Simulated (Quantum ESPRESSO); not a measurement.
**Energy-loss spectra of RbBr at finite momentum**

What would EELS show for RbBr at finite q? The cell comes from an older database entry, whose edges can differ from later determinations, mostly by under a per cent.

Calculated with Quantum ESPRESSO 7.5; DFT, PBE, plane waves with norm-conserving potentials (PseudoDojo), scalar-relativistic, Liouville-Lanczos linear response at finite momentum transfer.

The database entry behind the starting cell differs from later determinations by our own check (about 0.5 % short), so it need not match the best structure at ambient conditions.

### 1. The starting structure

Symmetry: Fm-3m, No. 225, cubic system. Conventional cell: a = 6.854 Å, b = 6.854 Å, c = 6.854 Å, α = 90.00°, β = 90.00°, γ = 90.00°. Nearest to Rb lie 6 Br at 3.43 Å. Br has 6 Rb at 3.43 Å nearest. Farther neighbours and most contacts between anions are not listed.

### 2. Ground state

First the ground state: is it a metal or has it a gap?

This step: DFT, PBE, plane waves with norm-conserving potentials (PseudoDojo), scalar-relativistic, ground state (Quantum ESPRESSO 7.5).

Contents of scf.in:

```
&control
  calculation = 'scf'
  prefix = 'x'
  outdir = './tmp'
  pseudo_dir = './'
  verbosity = 'high'
/
&system
  ibrav = 0
  nat = 2
  ntyp = 2
  ecutwfc = 70
  occupations = 'smearing'
  smearing = 'fd'
  degauss = 0.003675
  nbnd = 12
/
&electrons
  conv_thr = 1e-09
  electron_maxstep = 100
/
ATOMIC_SPECIES
  Rb 1.0 Rb.upf
  Br 1.0 Br.upf
CELL_PARAMETERS angstrom
  0.000000000000 3.427000000000 3.427000000000
  3.427000000000 0.000000000000 3.427000000000
  3.427000000000 3.427000000000 0.000000000000
ATOMIC_POSITIONS crystal
  Rb 0.000000000000 0.000000000000 0.000000000000
  Br 0.500000000000 0.500000000000 0.500000000000
K_POINTS automatic
  6 6 6 0 0 0
```

Started as:

```console
mpirun -n 4 pw.x -nk 4 -in scf.in
```

What it wrote:

```text
for quantum simulation of materials; please cite

     using ibrav=0 with symmetry is DISCOURAGED, use correct ibrav instead

     G-vector sticks info
     --------------------
     sticks:   dense  smooth     PW     G-vecs:    dense   smooth      PW
     Sum        1627    1627    463                43143    43143    6615

     Using Slab Decomposition

     bravais-lattice index     =            0
     lattice parameter (alat)  =       9.1586  a.u.
[...]
hartree contribution      =      14.76455982 Ry
     xc contribution           =     -24.58556370 Ry
     ewald contribution        =     -56.61890518 Ry

     convergence has been achieved in   8 iterations

     XML data file, charge density, pseudopotentials, collected wavefunctions

                                        0.00s GPU  (     183 calls)

=------------------------------------------------------------------------------=
   JOB DONE.
=------------------------------------------------------------------------------=
[key lines of the parts left out:]
!    total energy              =     -85.87754403 Ry
the Fermi energy is     2.6811 ev
```

Elapsed: 6.6 s, on 4 MPI ranks of Arm Neoverse V1, shared host; peak memory 0.09 GiB.

Read-outs, printed or worked out from the files:

```
total energy           : -85.88 Ry
gap on the k-mesh      : 4.364 eV
direct gap on the mesh : 4.364 eV
```

There is a gap, 4.36 eV on this mesh (points off the mesh can give less).

### 3. Ground state with the final occupations

With the gap or the metal settled, the ground state is repeated with the fitting occupations, and the later steps take its density.

Edit scf.in of step 2 so:

```diff
@@ -12,6 +12,3 @@
   ecutwfc = 70
-  occupations = 'smearing'
-  smearing = 'fd'
-  degauss = 0.003675
-  nbnd = 12
+  occupations = 'fixed'
 /
```

Started as:

```console
mpirun -n 4 pw.x -nk 4 -in scf.in
```

What it wrote:

```text
[banner, memory and clock lines left out]

     using ibrav=0 with symmetry is DISCOURAGED, use correct ibrav instead

     G-vector sticks info

     bravais-lattice index     =            0
     lattice parameter (alat)  =       9.1586  a.u.
     unit-cell volume          =     543.2114 (a.u.)^3
     number of atoms/cell      =            2
     number of atomic types    =            2
     number of electrons       =        16.00
     number of Kohn-Sham states=            8
[...]
!    total energy              =     -85.87754403 Ry
     estimated scf accuracy    <          1.1E-10 Ry

     The total energy is the sum of the following terms:
     one-electron contribution =     -19.43761409 Ry
     hartree contribution      =      14.76453177 Ry
     xc contribution           =     -24.58555653 Ry
     ewald contribution        =     -56.61890518 Ry

     convergence has been achieved in  10 iterations

     XML data file, charge density, pseudopotentials, collected wavefunctions

                                        0.00s GPU  (     157 calls)
```

Wall time 5.3 s (4 MPI ranks); peak memory 0.09 GiB; 21 s of CPU time.

### 4. Loss function, TDDFT

At finite momentum transfer the loss function −Im 1/ε shows plasmons and single-particle transitions.

This step: DFT, PBE, plane waves with norm-conserving potentials (PseudoDojo), scalar-relativistic, Liouville-Lanczos linear response at finite momentum transfer (Quantum ESPRESSO 7.5).

Contents of eels.in:

```
&lr_input
  prefix = 'x'
  outdir = './tmp'
  restart = .false.
/
&lr_control
  calculator = 'lanczos'
  itermax = 300
  q1 = 0.2314
  q2 = 0.0
  q3 = 0.0
  approximation = 'TDDFT'
  pseudo_hermitian = .true.
/
```

Contents of spectrum.in:

```
&lr_input
  prefix = 'x'
  outdir = './tmp'
  eels = .true.
  itermax0 = 300
  itermax = 20000
  extrapolation = 'osc'
  epsil = 0.02205
  units = 1
  start = 0.0
  end = 40
  increment = 0.08
/
```

Started as:

```console
mpirun -n 4 turbo_eels.x -nk 4 -in eels.in
turbo_spectrum.x -in spectrum.in
```

What it wrote:

```text
[banner, memory and clock lines left out]

     IMPORTANT: XC functional enforced from input :
     Exchange-correlation= PBE
                           (   1   4   3   4   0   0   0)
     Any further DFT definition will be discarded

     G-vector sticks info

     I. Timrov, N. Vast, R. Gebauer, and S. Baroni,
     Electron energy loss and inelastic x-ray scattering cross sections
     from time-dependent density-functional perturbation theory
     Phys. Rev. B 88, 064301 (2013); ibid. 91, 139901 (2015).

     I. Timrov, N. Vast, R. Gebauer, and S. Baroni,
     to time-dependent density-functional perturbation theory
     Comp. Phys. Commun. 196, 460 (2015).

     O. Motornyi, N. Vast, I. Timrov, O. Baseggio, S. Baroni, and A. Dal Corso
     Electron energy loss spectroscopy of bulk gold with ultrasoft
     pseudopotentials and the Liouville-Lanczos method
     Phys. Rev. B  102, 035156 (2020).

     Using the TDDFT approximation

     Transferred momentum: q = (   0.23140   0.00000   0.00000  ) in units 2*pi/a

     G-vector sticks info

     bravais-lattice index     =            0
     lattice parameter (alat)  =       9.1586  a.u.
     unit-cell volume          =     543.2114 (a.u.)^3
     number of atoms/cell      =            2
     number of atomic types    =            2
     number of electrons       =        16.00
     number of Kohn-Sham states=            8
     kinetic-energy cutoff     =      70.0000  Ry
     charge density cutoff     =     280.0000  Ry
     Exchange-correlation= PBE
                           (   1   4   3   4   0   0   0)

     celldm(1)=   9.158576  celldm(2)=   0.000000  celldm(3)=   0.000000
     celldm(4)=   0.000000  celldm(5)=   0.000000  celldm(6)=   0.000000

     crystal axes: (cart. coord. in units of alat)
               a(1) = (   0.000000   0.707107   0.707107 )
               a(2) = (   0.707107   0.000000   0.707107 )
               a(3) = (   0.707107   0.707107   0.000000 )

     reciprocal axes: (cart. coord. in units 2 pi/alat)
               b(1) = ( -0.707107  0.707107  0.707107 )
               b(2) = (  0.707107 -0.707107  0.707107 )
               b(3) = (  0.707107  0.707107 -0.707107 )

     ./Rb.upf
     Pseudo is Norm-conserving + core correction, Zval =  9.0
     Generated using ONCVPSP code by D. R. Hamann
     Using radial grid of 2308 points,  6 beta functions with:
                l(1) =   0
                l(2) =   0
                l(3) =   1
                l(4) =   1
                l(5) =   2
                l(6) =   2

     ./Br.upf
     Pseudo is Norm-conserving + core correction, Zval =  7.0
     Generated using ONCVPSP code by D. R. Hamann
     Using radial grid of 1098 points,  6 beta functions with:
                l(1) =   0
                l(2) =   0
                l(3) =   1
                l(4) =   1
                l(5) =   2
                l(6) =   2

     atomic species   valence    mass     pseudopotential
     Rb                9.00     1.00000     Rb( 1.00)
     Br                7.00     1.00000     Br( 1.00)

     48 Sym. Ops., with inversion, found

   Cartesian axes

     site n.     atom                  positions (alat units)
         1        Rb     tau(   1) = (   0.0000000   0.0000000   0.0000000  )
         2        Br     tau(   2) = (   0.7071068   0.7071068   0.7071068  )

     number of k points=    96
                       cart. coord. in units 2pi/alat
        k(    1) = (   0.0000000   0.0000000   0.0000000), wk =   0.0092593
        k(    2) = (   0.2314000   0.0000000   0.0000000), wk =   0.0000000
        k(    3) = (   0.1178511   0.1178511  -0.1178511), wk =   0.0370370
        k(    4) = (   0.3492511   0.1178511  -0.1178511), wk =   0.0000000
        k(    5) = (   0.2357023   0.2357023  -0.2357023), wk =   0.0370370
        k(    6) = (   0.4671023   0.2357023  -0.2357023), wk =   0.0000000
        k(    7) = (  -0.3535534  -0.3535534   0.3535534), wk =   0.0370370
        k(    8) = (  -0.1221534  -0.3535534   0.3535534), wk =   0.0000000
        k(    9) = (   0.2357023   0.0000000  -0.0000000), wk =   0.0092593
        k(   10) = (   0.4671023   0.0000000  -0.0000000), wk =   0.0000000
        k(   11) = (   0.3535534   0.1178511  -0.1178511), wk =   0.0370370
        k(   12) = (   0.5849534   0.1178511  -0.1178511), wk =   0.0000000
        k(   13) = (  -0.2357023  -0.4714045   0.4714045), wk =   0.0370370
        k(   14) = (  -0.0043023  -0.4714045   0.4714045), wk =   0.0000000
        k(   15) = (  -0.1178511  -0.3535534   0.3535534), wk =   0.0370370
        k(   16) = (   0.1135489  -0.3535534   0.3535534), wk =   0.0000000
[...]
Dense  grid:    43143 G-vectors     FFT dimensions: (  50,  50,  50)

     The potential is recalculated from file :

     Starting wfcs are    9 atomic wfcs

     Band Structure Calculation
     Davidson diagonalization with overlap

     ethr =  1.00E-11,  avg # of iterations = 12.6

     End of band structure calculation

          k = 0.0000 0.0000 0.0000 (  5329 PWs)   bands (ev):

   -23.1553 -10.9158  -7.2268  -7.2268  -7.2268   1.2672   1.2672   1.2672

          k = 0.2314 0.0000 0.0000 (  5365 PWs)   bands (ev):

   -23.1523 -10.9234  -7.2440  -7.2440  -7.2032   0.8576   1.2141   1.2141

          k = 0.1179 0.1179-0.1179 (  5354 PWs)   bands (ev):

   -23.1530 -10.9266  -7.2288  -7.2288  -7.2148   0.9638   1.1727   1.1727

          k = 0.3493 0.1179-0.1179 (  5378 PWs)   bands (ev):

   -23.1485 -10.9282  -7.2549  -7.2520  -7.2157   0.6037   1.0532   1.1034

          k = 0.2357 0.2357-0.2357 (  5375 PWs)   bands (ev):

   -23.1483 -10.9479  -7.2326  -7.2326  -7.1910   0.4826   0.9959   0.9959

          k = 0.4671 0.2357-0.2357 (  5382 PWs)   bands (ev):

   -23.1453 -10.9358  -7.2709  -7.2504  -7.2146   0.4415   0.9086   0.9617

          k =-0.3536-0.3536 0.3536 (  5396 PWs)   bands (ev):

   -23.1459 -10.9585  -7.2344  -7.2344  -7.1792   0.2802   0.9128   0.9128

          k =-0.1222-0.3536 0.3536 (  5377 PWs)   bands (ev):

   -23.1460 -10.9387  -7.2857  -7.2349  -7.1957   0.4399   0.9248   0.9839

          k = 0.2357 0.0000-0.0000 (  5373 PWs)   bands (ev):

   -23.1522 -10.9234  -7.2446  -7.2446  -7.2032   0.8481   1.2124   1.2124

          k = 0.4671 0.0000-0.0000 (  5381 PWs)   bands (ev):

   -23.1463 -10.8985  -7.2914  -7.2800  -7.2800   0.6484   1.1354   1.1354

          k = 0.3536 0.1179-0.1179 (  5378 PWs)   bands (ev):

   -23.1484 -10.9278  -7.2555  -7.2528  -7.2170   0.6010   1.0515   1.1022

          k = 0.5850 0.1179-0.1179 (  5372 PWs)   bands (ev):

   -23.1440 -10.8878  -7.3592  -7.2826  -7.2732   0.7308   0.9724   1.0596

          k =-0.2357-0.4714 0.4714 (  5382 PWs)   bands (ev):

[...]
s                        frac. trans.

      isym =  1     identity

 cryst.   s( 1) = (     1          0          0      )
                  (     0          1          0      )
                  (     0          0          1      )

 cart.    s( 1) = (  1.0000000 -0.0000000  0.0000000 )
                  ( -0.0000000  1.0000000  0.0000000 )
                  ( -0.0000000  0.0000000  1.0000000 )

 cryst.   s( 2) = (    -1          0          0      )
                  (    -1          0          1      )
                  (    -1          1          0      )

 cart.    s( 2) = (  1.0000000  0.0000000 -0.0000000 )
                  ( -0.0000000 -1.0000000 -0.0000000 )
                  ( -0.0000000 -0.0000000 -1.0000000 )

 cryst.   s( 3) = (     0         -1          1      )
                  (     0          0          1      )
                  (    -1          0          1      )

 cart.    s( 3) = (  1.0000000 -0.0000000 -0.0000000 )
                  ( -0.0000000 -0.0000000  1.0000000 )
                  ( -0.0000000 -1.0000000  0.0000000 )

 cryst.   s( 4) = (     0          1         -1      )
                  (    -1          1          0      )
                  (     0          1          0      )

 cart.    s( 4) = (  1.0000000  0.0000000  0.0000000 )
                  ( -0.0000000  0.0000000 -1.0000000 )
                  ( -0.0000000  1.0000000 -0.0000000 )

 cryst.   s( 5) = (     0         -1          1      )
[...]
cart.    s( 5) = (  1.0000000 -0.0000000 -0.0000000 )
[...]
cryst.   s( 6) = (     0          1         -1      )
[...]
cart.    s( 6) = (  1.0000000  0.0000000  0.0000000 )
[...]
cryst.   s( 7) = (    -1          0          0      )
                  (    -1          1          0      )
                  (    -1          0          1      )

 cart.    s( 7) = (  1.0000000 -0.0000000  0.0000000 )
                  ( -0.0000000 -0.0000000 -1.0000000 )
                  ( -0.0000000 -1.0000000 -0.0000000 )

 cryst.   s( 8) = (     1          0          0      )
                  (     0          0          1      )
                  (     0          1          0      )

 cart.    s( 8) = (  1.0000000  0.0000000 -0.0000000 )
                  ( -0.0000000  0.0000000  1.0000000 )
                  ( -0.0000000  1.0000000  0.0000000 )

     G cutoff =  594.9141  (  43143 G-vectors)     FFT grid: ( 50, 50, 50)
     number of k points=    96
                       cart. coord. in units 2pi/a_0
[...]
k(   89) = (  -0.3535534   0.5892557  -0.1178511), wk =   0.0740741
        k(   90) = (  -0.1221534   0.5892557  -0.1178511), wk =   0.0000000
        k(   91) = (  -0.0000000  -0.2357023  -0.7071068), wk =   0.0370370
        k(   92) = (   0.2314000  -0.2357023  -0.7071068), wk =   0.0000000
        k(   93) = (   0.2357023  -0.0000000  -0.7071068), wk =   0.0185185
        k(   94) = (   0.4671023  -0.0000000  -0.7071068), wk =   0.0000000
        k(   95) = (  -0.2357023  -0.0000000   0.7071068), wk =   0.0185185
        k(   96) = (  -0.0043023  -0.0000000   0.7071068), wk =   0.0000000

     ./Rb.upf
     Pseudo is Norm-conserving + core correction, Zval =  9.0
     Generated using ONCVPSP code by D. R. Hamann
     Using radial grid of 2308 points,  6 beta functions with:
                l(1) =   0
                l(2) =   0
                l(3) =   1
                l(4) =   1
                l(5) =   2
                l(6) =   2

     ./Br.upf
     Pseudo is Norm-conserving + core correction, Zval =  7.0
     Generated using ONCVPSP code by D. R. Hamann
     Using radial grid of 1098 points,  6 beta functions with:
                l(1) =   0
                l(2) =   0
                l(3) =   1
                l(4) =   1
                l(5) =   2
                l(6) =   2

     LANCZOS LINEAR-RESPONSE SPECTRUM CALCULATION

     Using the pseudo-Hermitian Lanczos algorithm

     Number of Lanczos iterations =    300

     Lanczos iteration:      1
     alpha(00000001)=  0.000000
     beta (00000001)=  0.456687
     gamma(00000001)=  0.456687
     z1=       1  0.000000000000000E+00  0.000000000000000E+00

     Lanczos iteration:      2
     alpha(00000002)=  0.000000
     beta (00000002)=  3.978726
     gamma(00000002)=  3.978726
     z1=       1  0.114782096444487E+00 -0.120444322053743E-16

     Lanczos iteration:      3
     alpha(00000003)=  0.000000
     beta (00000003)= 19.400401
     gamma(00000003)= 19.400401
     z1=       1  0.000000000000000E+00  0.000000000000000E+00

     Lanczos iteration:      4
     alpha(00000004)=  0.000000
     beta (00000004)= 25.905841
     gamma(00000004)= 25.905841
     z1=       1 -0.859581723596448E-01  0.686511284975704E-15

     Lanczos iteration:      5
     alpha(00000005)=  0.000000
     beta (00000005)= 31.903364
     gamma(00000005)= 31.903364
     z1=       1  0.000000000000000E+00  0.000000000000000E+00

     Lanczos iteration:      6
     alpha(00000006)=  0.000000
     beta (00000006)= 39.325244
     gamma(00000006)= 39.325244
     z1=       1  0.697352277000312E-01 -0.115441678159382E-14

     Lanczos iteration:      7
     alpha(00000007)=  0.000000
     beta (00000007)= 36.207244
     gamma(00000007)= 36.207244
     z1=       1  0.000000000000000E+00  0.000000000000000E+00

     Lanczos iteration:      8
     alpha(00000008)=  0.000000
     beta (00000008)= 37.163655
     gamma(00000008)= 37.163655
     z1=       1 -0.679405823733468E-01  0.200134501241809E-14

     Lanczos iteration:      9
     alpha(00000009)=  0.000000
     beta (00000009)= 34.237841
     gamma(00000009)= 34.237841
     z1=       1  0.000000000000000E+00  0.000000000000000E+00

     Lanczos iteration:     10
     alpha(00000010)=  0.000000
     beta (00000010)= 37.896016
     gamma(00000010)= 37.896016
     z1=       1  0.613821477666485E-01 -0.293860455906888E-14

[... 280 further cycles ...]
     Lanczos iteration:    291
     alpha(00000291)=  0.000000
     beta (00000291)= 35.687799
     gamma(00000291)= 35.687799
     z1=       1  0.000000000000000E+00  0.000000000000000E+00

     Lanczos iteration:    292
     alpha(00000292)=  0.000000
     beta (00000292)= 35.920168
     gamma(00000292)= 35.920168
     z1=       1 -0.521286934374038E-02 -0.513455578952791E-14

     Lanczos iteration:    293
     alpha(00000293)=  0.000000
     beta (00000293)= 35.764626
     gamma(00000293)= 35.764626
     z1=       1  0.000000000000000E+00  0.000000000000000E+00

     Lanczos iteration:    294
     alpha(00000294)=  0.000000
     beta (00000294)= 36.027783
     gamma(00000294)= 36.027783
     z1=       1  0.517479310432860E-02  0.459268014026917E-14

     Lanczos iteration:    295
     alpha(00000295)=  0.000000
     beta (00000295)= 35.801758
     gamma(00000295)= 35.801758
     z1=       1  0.000000000000000E+00  0.000000000000000E+00

     Lanczos iteration:    296
     alpha(00000296)=  0.000000
     beta (00000296)= 35.981170
     gamma(00000296)= 35.981170
     z1=       1 -0.514899019317957E-02 -0.410335805274703E-14

     Lanczos iteration:    297
     alpha(00000297)=  0.000000
     beta (00000297)= 35.471501
     gamma(00000297)= 35.471501
     z1=       1  0.000000000000000E+00  0.000000000000000E+00

     Lanczos iteration:    298
     alpha(00000298)=  0.000000
     beta (00000298)= 36.068781
     gamma(00000298)= 36.068781
     z1=       1  0.506372563680340E-02  0.360360040938915E-14

     Lanczos iteration:    299
     alpha(00000299)=  0.000000
     beta (00000299)= 35.795988
     gamma(00000299)= 35.795988
     z1=       1  0.000000000000000E+00  0.000000000000000E+00

     Lanczos iteration:    300
     alpha(00000300)=  0.000000
     beta (00000300)= 35.934143
     gamma(00000300)= 35.934143
     z1=       1 -0.504425724409801E-02 -0.318980032655057E-14
     End of Lanczos iterations

     Finished linear response calculation...

                                        0.00s GPU  (     150 calls)
                                        0.00s GPU  (    1800 calls)

     US routines

     EELS routines
                                        0.00s GPU  (     150 calls)
```

It took 3.1 min on 4 MPI ranks; peak memory 0.18 GiB.

Numbers from this step:

```
f-sum rule violated by                                    : 13.51 %
centre of weight of the strongest loss peak in the window : 23.08 eV
```

(Part 1 of 2 ends here.)

[Machine, clock, banner and «Message from routine» lines are left out of the logs.]

[Logs are printed without paths, hosts, clocks, repeated set-up lines and the standing remarks that a program may print on its own settings, such as how far it seeks lower states.]

[Hosts, paths, dates, database ids (printed as entryN), source tags and the programs' standing remarks are cut or masked in the printed files.]
